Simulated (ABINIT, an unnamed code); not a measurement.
## Converging GW for HgO (P3_221) in ABINIT

What does each rung of G0W0 on HgO (P3_221) cost, and what does it buy?

Main program and level: ABINIT 10.8.3; PBEsol and many-body steps on it, plane waves.

## Step 1: Set-up

The structure is trigonal, space group P3_221 (No. 154). The conventional cell has a = 3.747 Å, b = 3.747 Å, c = 8.899 Å, α = 90.00°, β = 90.00°, γ = 120.00°. Nearest to Hg lie 2 O at 2.07 Å. Nearest to O lie 2 Hg at 2.07 Å. Farther neighbours and most contacts between anions are not listed.

Coordinates:

```cif
data_structure
_symmetry_space_group_name_H-M 'P 1'
_symmetry_Int_Tables_number 1
_cell_length_a 3.7473
_cell_length_b 3.7473
_cell_length_c 8.8990
_cell_angle_alpha 90.000
_cell_angle_beta 90.000
_cell_angle_gamma 120.000
_cell_volume 108.22
loop_
_atom_site_label
_atom_site_type_symbol
_atom_site_fract_x
_atom_site_fract_y
_atom_site_fract_z
_atom_site_occupancy
Hg1 Hg 0.76533 0.76533 0.00000 1
Hg2 Hg 0.23467 0.00000 0.66667 1
Hg3 Hg 0.00000 0.23467 0.33333 1
O4 O 0.44493 0.44493 0.50000 1
O5 O 0.55507 0.00000 0.16667 1
O6 O 0.00000 0.55507 0.83333 1
```

The cell and positions are those that the Materials Project relaxed with its own functionals (PBE, PBE+U or r2SCAN), kept fixed. Spin-orbit coupling is left out unless a step names it.

## Step 2: Empty states on the mesh, 3×3×2 mesh, 398 bands

This step: ABINIT 10.8.3; DFT, PBEsol, plane waves, norm-conserving pseudopotentials.

The sums over transitions need many empty states on a uniform mesh; this step solves for them.

The input, run.abi:

```
acell 3*1.0 Angstrom
rprim 
  3.747305833896 0.000000000026 0.000000000000
  -1.873652916970 3.245262047891 0.000000000000
  0.000000000000 0.000000000000 8.899035000000
ntypat 2
znucl 80 8
natom 6
typat 1 1 1 2 2 2
xred 
  0.765327000000 0.765327000000 -0.000000000000
  0.234673000000 0.000000000000 0.666666666667
  0.000000000000 0.234673000000 0.333333333333
  0.444925000000 0.444925000000 0.500000000000
  0.555075000000 0.000000000000 0.166666666667
  0.000000000000 0.555075000000 0.833333333333
pp_dirpath "pseudos"
pseudos "Hg.upf, O.upf"
ecut 36
ngkpt 3 3 2
nshiftk 1
shiftk 0 0 0
kptopt 1
chksymbreak 0
iscf -2
irdden 1
istwfk *1
nband 398
nbdbuf 36
tolwfr 1e-09
nstep 60
prtvol 0
indata_prefix "in"
outdata_prefix "out"
tmpdata_prefix "tmp"
```

Started as:

```console
$ OMP_NUM_THREADS=1 mpirun -n 6 abinit run.abi > log
```

Numbers of over 12 decimals in the logs are rounded to 6 here.

The log of the run:

```text
.Version 10.8.3 of ABINIT. v10.8.2 released Aug 2026.

 Symmetries : space group P3_2 2 1 (#154); Bravais hP (primitive hexag.)
[... echo of the input left out ...]
== DATASET  1 ==================================================================
-   mpi_nproc: 6, omp_nthreads: 1 (-1 if OMP is not activated)

--- !DatasetInfo
iteration_state: {dtset: 1, }
dimensions: {natom: 6, nkpt: 6, mband: 398, nsppol: 1, nspinor: 1, nspden: 1, mpw: 7581, }
cutoff_energies: {ecut:  36.0, pawecutdg:  -1.0, }
[...]
4.42570    4.43723    4.44461    4.44461    4.45514    4.45514    4.48572    4.48576
   4.48722    4.48832    4.51289    4.51317    4.52581    4.52885    4.52983    4.53283
   4.53801    4.53851    4.56760    4.57571    4.58204    4.58852
 prteigrs : prtvol=0 or 1, do not print more k-points.

== END DATASET(S) ==============================================================
================================================================================

 -outvars: echo values of variables after computation  --------
            nband         398
             nkpt           6
          spgroup         154
 [... the other variables as echoed above ...]

 Calculation completed.
```

It took 5.4 min on 6 MPI ranks of AMD EPYC 7R43, shared host; peak memory 0.83 GiB.

Numbers from this step:

* gap: 1.315 eV
* k of the valence top: 0, 0, 0.5
* k of the conduction bottom: 0, 0, 0
* least direct gap: 1.321 eV
* k points computed: 6
* lowest point of the top converged band, above the valence top: 112.1841 eV

On this mesh the gap is 1.315 eV.

The density comes from a self-consistent run that is not shown.

## Step 3: Screening, 3×3×2 mesh, 79 bands, screening to 76.2 eV

The RPA dielectric matrix is built and inverted for each q.

This step: RPA screening on PBEsol, plane waves, norm-conserving pseudopotentials.

run.abi: that of step 2 with these lines changed.

```diff
@@ -24,10 +24,11 @@
 chksymbreak 0
-iscf -2
-irdden 1
 istwfk *1
-nband 398
-nbdbuf 36
-tolwfr 1e-09
-nstep 60
-prtvol 0
+occopt 1
+irdwfk 1
+optdriver 3
+nband 79
+ecuteps 2.8
+inclvkb 2
+awtr 1
+symchi 1
 indata_prefix "in"
```

Started as:

```console
$ OMP_NUM_THREADS=1 mpirun -n 8 abinit run.abi > log
```

The log of the run:

```text
.Version 10.8.3 of ABINIT. v10.8.2 released Aug 2026.

 Symmetries : space group P3_2 2 1 (#154); Bravais hP (primitive hexag.)
[... echo of the input left out ...]
== DATASET  1 ==================================================================
-   mpi_nproc: 8, omp_nthreads: 1 (-1 if OMP is not activated)

--- !DatasetInfo
iteration_state: {dtset: 1, }
dimensions: {natom: 6, nkpt: 6, mband: 79, nsppol: 1, nspinor: 1, nspden: 1, mpw: 7581, }
cutoff_energies: {ecut:  36.0, pawecutdg:  -1.0, }
electrons: {nelect:   7.80000000E+01, charge:   0.00000000E+00, occopt:   1.00000000E+00, tsmear:   1.00000000E-02, }

 SCREENING: Calculation of the susceptibility and dielectric matrices

 Based on a program developped by R.W. Godby, V. Olevano, G. Onida, and L. Reining.
 Incorporated in ABINIT by V. Olevano, G.-M. Rignanese, and M. Torrent.
.Using double precision arithmetic ; gwpc =  8

[... cell and pseudopotentials left out ...]
--------------------------------------------------------------------------------

 ==== K-mesh for the wavefunctions ====
 Number of points in the irreducible wedge :     6
[... list of points left out ...]
 Together with  6 symmetry operations and time-reversal symmetry
 yields    18 points in the full Brillouin Zone.

 ==== Q-mesh for the screening function ====
 Number of points in the irreducible wedge :     6
[... list of points left out ...]
 Together with  6 symmetry operations and time-reversal symmetry
 yields    18 points in the full Brillouin Zone.

 setmesh: FFT mesh size selected  =    24x   24x   60
          total number of points  =        34560

 vcoul_init : cutoff-mode = AUXILIARY_FUNCTION
 q-points for optical limit:   1
     1)      0.000010    0.000020    0.000030

- screening: taking advantage of time-reversal symmetry
- Maximum band index for partially occupied states nbvw = 39
- Remaining bands to be divided among processors   nbcw = 40
- Number of bands treated by each node ~5

 Number of electrons calculated from density =   78.0000; Expected =   78.0000
 average of density, n =  0.106804
 r_s =    1.3075
 omega_plasma =   31.5245 [eV]

 calculating chi0 at frequencies [eV] :
  1    0.000000E+00    0.000000E+00
  2    0.000000E+00    3.152453E+01

--------------------------------------------------------------------------------
  q-point number  1        q = ( 0.000000, 0.000000, 0.000000) [r.l.u.]
--------------------------------------------------------------------------------
[... chi0 elements left out ...]
 For q-point:  0.000010 0.000020 0.000030
  dielectric constant =   5.2248
  dielectric constant without local fields =   6.0966

  Average fulfillment of the sum rule on Im[epsilon] for q-point    1 :     32.12  [%]
[... wings left out ...]
  q-point number  2        q = ( 0.333333, 0.000000, 0.000000) [r.l.u.]
--------------------------------------------------------------------------------
[... chi0 elements left out ...]
  Average fulfillment of the sum rule on Im[epsilon] for q-point    2 :     32.27  [%]

 [... 4 further q-points ...]
```

It took 25 s on 8 MPI ranks; peak memory 2.4 GiB; 3.3 min of CPU time.

This step gave:

```yaml
eps_infinity_with_local_fields_on_this_mesh_along_the_program_s_q_direction: 5.225
the_same_without_local_fields: 6.097
plasma_frequency: 31.52 eV
plane_waves_in_the_screening_matrix: 175
```

Local fields lower ε∞ by 14 %. On a Γ-centred mesh this coarse the value itself is usually too large, while a short band sum pulls it down.

## Step 4: 79 bands, 76.2 eV

The self-energy is evaluated for the states that the input lists, and the levels follow from it, in one-shot runs by the linearised quasiparticle equation.

This step: G0W0 on PBEsol, plane waves, norm-conserving pseudopotentials.

run.abi: that of step 3 with these lines changed.

```diff
@@ -27,8 +27,17 @@
 irdwfk 1
-optdriver 3
+optdriver 4
 nband 79
+gwcalctyp 0
+ecutsigx 36
+symsigma 1
+nkptgw 2
+kptgw 
+  0.0000000000 0.0000000000 0.5000000000
+  0.0000000000 0.0000000000 0.0000000000
+bdgw 
+  38 41
+  38 42
 ecuteps 2.8
-inclvkb 2
-awtr 1
-symchi 1
+irdscr 1
+ppmodel 1
 indata_prefix "in"
```

The log of the run:

```text
.Version 10.8.3 of ABINIT. v10.8.2 released Aug 2026.

 Symmetries : space group P3_2 2 1 (#154); Bravais hP (primitive hexag.)
[... echo of the input left out ...]
== DATASET  1 ==================================================================
-   mpi_nproc: 8, omp_nthreads: 1 (-1 if OMP is not activated)

--- !DatasetInfo
iteration_state: {dtset: 1, }
dimensions: {natom: 6, nkpt: 6, mband: 79, nsppol: 1, nspinor: 1, nspden: 1, mpw: 7581, }
cutoff_energies: {ecut:  36.0, pawecutdg:  -1.0, }
electrons: {nelect:   7.80000000E+01, charge:   0.00000000E+00, occopt:   1.00000000E+00, tsmear:   1.00000000E-02, }

 SIGMA: Calculation of the GW corrections

 Based on a program developped by R.W. Godby, V. Olevano, G. Onida, and L. Reining.
 Incorporated in ABINIT by V. Olevano, G.-M. Rignanese, and M. Torrent.
.Using double precision arithmetic ; gwpc =  8

[... cell and pseudopotentials left out ...]
--------------------------------------------------------------------------------

 ==== K-mesh for the wavefunctions ====
 Number of points in the irreducible wedge :     6
[... list of points left out ...]
 Together with  6 symmetry operations and time-reversal symmetry
 yields    18 points in the full Brillouin Zone.

 ==== Q-mesh for screening function ====
 Number of points in the irreducible wedge :     6
[... list of points left out ...]
 Together with  6 symmetry operations and time-reversal symmetry
 yields    18 points in the full Brillouin Zone.

 vcoul_init : cutoff-mode = AUXILIARY_FUNCTION
 q-points for optical limit:   1
     1)      0.000010    0.000020    0.000030
 setmesh: FFT mesh size selected  =    36x   36x   96
          total number of points  =       124416

 Number of electrons calculated from density =   78.0000; Expected =   78.0000
 average of density, n =  0.106804
 r_s =    1.3075
 omega_plasma =   31.5245 [eV]

 === KS Band Gaps ===
  >>>> For spin  1
   Minimum direct gap =   1.3208 [eV], located at k-point      :   0.0000  0.0000  0.0000
   Fundamental gap    =   1.3155 [eV], Top of valence bands at :   0.0000  0.0000  0.5000
                                       Bottom of conduction at :   0.0000  0.0000  0.0000
 SIGMA fundamental parameters:
 PLASMON POLE MODEL  1
 number of plane-waves for SigmaX                 7581
 number of plane-waves for SigmaC and W            175
 number of plane-waves for wavefunctions          7581
 number of bands                                    79
 number of independent spin polarizations            1
 number of spinorial components                      1
 number of k-points in IBZ                           6
 number of q-points in IBZ                           6
 number of symmetry operations                       6
 number of k-points in BZ                           18
 number of q-points in BZ                           18
 number of frequencies for dSigma/dE                 9
 frequency step for dSigma/dE [eV]                0.25
 number of omega for Sigma on real axis              0
 max omega for Sigma on real axis  [eV]           0.00
 zcut for avoiding poles [eV]                     0.10

 EPSILON^-1 parameters (SCR file):
 dimension of the eps^-1 matrix on file            175
 dimension of the eps^-1 matrix used               175
 number of plane-waves for wavefunctions          7581
 number of bands                                    79
 number of q-points in IBZ                           6
 number of frequencies                               2
 number of real frequencies                          1
 number of imag frequencies                          1

 matrix elements of self-energy operator (all in [eV])

 Perturbative Calculation

--- !SelfEnergy_ee
iteration_state: {dtset: 1, }
kpoint     : [   0.000,    0.000,    0.500, ]
spin       : 1
KS_gap     :    1.973
QP_gap     :    3.167
Delta_QP_KS:    1.194
data: !SigmaeeData |
     Band     E0 <VxcDFT>   SigX SigC(E0)      Z dSigC/dE  Sig(E)    E-E0       E
       38   4.492 -20.062 -24.867   5.248   0.759  -0.318 -19.726   0.336   4.828
       39   4.492 -20.062 -24.867   5.248   0.759  -0.318 -19.726   0.336   4.828
       40   6.464 -19.221 -16.081  -1.224   0.799  -0.252 -17.691   1.530   7.995
       41   6.464 -19.221 -16.081  -1.224   0.799  -0.252 -17.691   1.530   7.995

--- !SelfEnergy_ee
iteration_state: {dtset: 1, }
kpoint     : [   0.000,    0.000,    0.000, ]
spin       : 1
KS_gap     :    1.321
QP_gap     :    2.391
Delta_QP_KS:    1.070
data: !SigmaeeData |
     Band     E0 <VxcDFT>   SigX SigC(E0)      Z dSigC/dE  Sig(E)    E-E0       E
       38   4.486 -20.395 -25.203   5.275   0.758  -0.319 -20.041   0.354   4.840
       39   4.486 -20.395 -25.203   5.275   0.758  -0.319 -20.041   0.354   4.840
       40   5.807 -20.268 -18.069  -0.405   0.793  -0.261 -18.844   1.423   7.231
       41   7.910 -16.671 -12.563  -2.191   0.807  -0.240 -15.125   1.546   9.456
       42   7.910 -16.671 -12.563  -2.191   0.807  -0.240 -15.125   1.546   9.456

== END DATASET(S) ==============================================================
================================================================================

 -outvars: echo values of variables after computation  --------
           etotal      0.0000000000E+00
            nband          79
             nkpt           6
          spgroup         154
 [... the other variables as echoed above ...]

 Calculation completed.
```

Wall time 6.2 s (8 MPI ranks); peak memory 1.3 GiB.

This step gave:

- G0W0 gap on the points computed: 2.391 eV
- starting gap on the mesh: 1.315 eV
- k of the valence top: 0, 0, 0
- k of the conduction bottom: 0, 0, 0
- Z at the valence top: 0.758
- Z at the conduction bottom: 0.793
- least direct G0W0 gap on the computed points: 2.391 eV

The gap on the mesh goes from 1.32 eV to 2.39 eV, a correction of +1.08 eV.

## Step 5: Screening, 3×3×2 mesh, 170 bands, screening to 141.5 eV

This step: RPA screening on PBEsol, plane waves, norm-conserving pseudopotentials.

run.abi: that of step 4 with these lines changed.

```diff
@@ -27,17 +27,8 @@
 irdwfk 1
-optdriver 4
-nband 79
-gwcalctyp 0
-ecutsigx 36
-symsigma 1
-nkptgw 2
-kptgw 
-  0.0000000000 0.0000000000 0.5000000000
-  0.0000000000 0.0000000000 0.0000000000
-bdgw 
-  38 41
-  38 42
-ecuteps 2.8
-irdscr 1
-ppmodel 1
+optdriver 3
+nband 170
+ecuteps 5.2
+inclvkb 2
+awtr 1
+symchi 1
 indata_prefix "in"
```

The log of the run:

```text
.Version 10.8.3 of ABINIT. v10.8.2 released Aug 2026.

 Symmetries : space group P3_2 2 1 (#154); Bravais hP (primitive hexag.)
[... echo of the input left out ...]
== DATASET  1 ==================================================================
-   mpi_nproc: 8, omp_nthreads: 1 (-1 if OMP is not activated)

--- !DatasetInfo
iteration_state: {dtset: 1, }
dimensions: {natom: 6, nkpt: 6, mband: 170, nsppol: 1, nspinor: 1, nspden: 1, mpw: 7581, }
cutoff_energies: {ecut:  36.0, pawecutdg:  -1.0, }
electrons: {nelect:   7.80000000E+01, charge:   0.00000000E+00, occopt:   1.00000000E+00, tsmear:   1.00000000E-02, }

 SCREENING: Calculation of the susceptibility and dielectric matrices

 Based on a program developped by R.W. Godby, V. Olevano, G. Onida, and L. Reining.
 Incorporated in ABINIT by V. Olevano, G.-M. Rignanese, and M. Torrent.
.Using double precision arithmetic ; gwpc =  8

[... cell and pseudopotentials left out ...]
--------------------------------------------------------------------------------

 ==== K-mesh for the wavefunctions ====
 Number of points in the irreducible wedge :     6
[... list of points left out ...]
 Together with  6 symmetry operations and time-reversal symmetry
 yields    18 points in the full Brillouin Zone.

 ==== Q-mesh for the screening function ====
 Number of points in the irreducible wedge :     6
[... list of points left out ...]
 Together with  6 symmetry operations and time-reversal symmetry
 yields    18 points in the full Brillouin Zone.

 setmesh: FFT mesh size selected  =    25x   25x   72
          total number of points  =        45000

 vcoul_init : cutoff-mode = AUXILIARY_FUNCTION
 q-points for optical limit:   1
     1)      0.000010    0.000020    0.000030

- screening: taking advantage of time-reversal symmetry
- Maximum band index for partially occupied states nbvw = 39
- Remaining bands to be divided among processors   nbcw = 131
- Number of bands treated by each node ~16

 Number of electrons calculated from density =   78.0000; Expected =   78.0000
 average of density, n =  0.106804
 r_s =    1.3075
 omega_plasma =   31.5245 [eV]

 calculating chi0 at frequencies [eV] :
  1    0.000000E+00    0.000000E+00
  2    0.000000E+00    3.152453E+01

--------------------------------------------------------------------------------
  q-point number  1        q = ( 0.000000, 0.000000, 0.000000) [r.l.u.]
--------------------------------------------------------------------------------
[... chi0 elements left out ...]
 For q-point:  0.000010 0.000020 0.000030
  dielectric constant =   5.2130
  dielectric constant without local fields =   6.2951

  Average fulfillment of the sum rule on Im[epsilon] for q-point    1 :     65.98  [%]
[... wings left out ...]
  q-point number  2        q = ( 0.333333, 0.000000, 0.000000) [r.l.u.]
--------------------------------------------------------------------------------
[... chi0 elements left out ...]
  Average fulfillment of the sum rule on Im[epsilon] for q-point    2 :     67.03  [%]

 [... 4 further q-points ...]
```

The job ended after 85 s (8 MPI ranks; peak memory 3.1 GiB).

This step gave:

- ε∞ with local fields, on this mesh, along the program's q direction: 5.213
- the same without local fields: 6.295
- plasma frequency: 31.52 eV
- plane waves in the screening matrix: 425

(Continued in part 2 of 2.)

[Paths, hosts, dates, memory and timing lines, banners, echoed tables and standing remarks are left out of the program output.]

[Logs are printed without paths, hosts, clocks, repeated set-up lines and the standing remarks that a program may print on its own settings, such as how far it seeks lower states.]

[Runs of the session that timed out or met a known fault of the program may be left out.]

[Hosts, paths, dates, database ids (printed as entryN), source tags and the programs' standing remarks are cut or masked in the printed files.]

[G0W0 gaps are taken among the corrected bands and points alone; a level outside them can change the order at an edge.]

[Where the unnamed code stands beside ABINIT at settings called matched, ABINIT's density can come from a denser mesh and the files from another edition; pairs whose starting gaps differed by over 0.03 eV were left out, so agreement reads better than it is.]
